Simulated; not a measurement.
Planning a run of the program on CsSn2Br5 (I4/mcm). The input:

```yaml
crystal:
  lattice:
    - [-4.2415, 4.2415, 7.64]
    - [4.2415, -4.2415, 7.64]
    - [4.2415, 4.2415, -7.64]
  atoms:
    - { symbol: Cs, position: [0.75, 0.75, 0.0] }
    - { symbol: Cs, position: [0.25, 0.25, 0.0] }
    - { symbol: Sn, position: [0.8191, 0.3191, 0.1382] }
    - { symbol: Sn, position: [0.3191, 0.1809, 0.5] }
    - { symbol: Sn, position: [0.1809, 0.6809, 0.8618] }
    - { symbol: Sn, position: [0.6809, 0.8191, 0.5] }
    - { symbol: Br, position: [0.5, 0.5, 0.0] }
    - { symbol: Br, position: [0.0, 0.0, 0.0] }
    - { symbol: Br, position: [0.7886, 0.2886, 0.8204] }
    - { symbol: Br, position: [0.2886, 0.4682, 0.5] }
    - { symbol: Br, position: [0.4682, 0.9682, 0.1796] }
    - { symbol: Br, position: [0.9682, 0.7886, 0.5] }
    - { symbol: Br, position: [0.7114, 0.5318, 0.5] }
    - { symbol: Br, position: [0.2114, 0.7114, 0.1796] }
    - { symbol: Br, position: [0.0318, 0.2114, 0.5] }
    - { symbol: Br, position: [0.5318, 0.0318, 0.8204] }
kpoints:
  mp_grid: { grid: [2, 2, 2] }
hamiltonian:
  xc: lda
scf:
  occupations: { method: fixed }
gw:
  n_empty_bands: 495
  ecut_chi: 54
  qp_bands: [v4, c4]
  qp_kpoints: band_edges
  screening: { model: contour_deformation }
```

```sh
dft run input.yaml --threads 3 --pin off --max-ram 92160MiB --backend cuda --events-out ev --progress --plain --runs-dir out --devices 1 --max-vram 13GiB
```

Q: How long will it take on 1 × NVIDIA H100 80GB HBM3 (shared by 6 runs) with 3 threads of AMD EPYC 7R13 (Zen 3), shared host, and how much memory?

It took 27 s; on shared hardware allow 13 s to 53 s. Peak host memory was 2.0 GiB. The sizes that set the cost: 10805 plane waves a state, 4 irreducible k points, 567 bands summed, 493 plane waves in the screening and 7 SCF cycles.

The screening grows as filled bands × empty bands × pairs of k points, times the square of the screening basis for the matrix.

[Paths, hosts, dates, memory and timing lines, banners, echoed tables and standing remarks are left out of the program output.]

[Logs are printed without paths, hosts, clocks, repeated set-up lines and the standing remarks that a program may print on its own settings, such as how far it seeks lower states.]

[Runs of the session that timed out or met a known fault of the program may be left out.]

[Cells called generated may have been cut or substituted from an entry of the Crystallography Open Database or the Materials Project.]

[Hosts, paths, dates, database ids (printed as entryN), source tags and the programs' standing remarks are cut or masked in the printed files.]
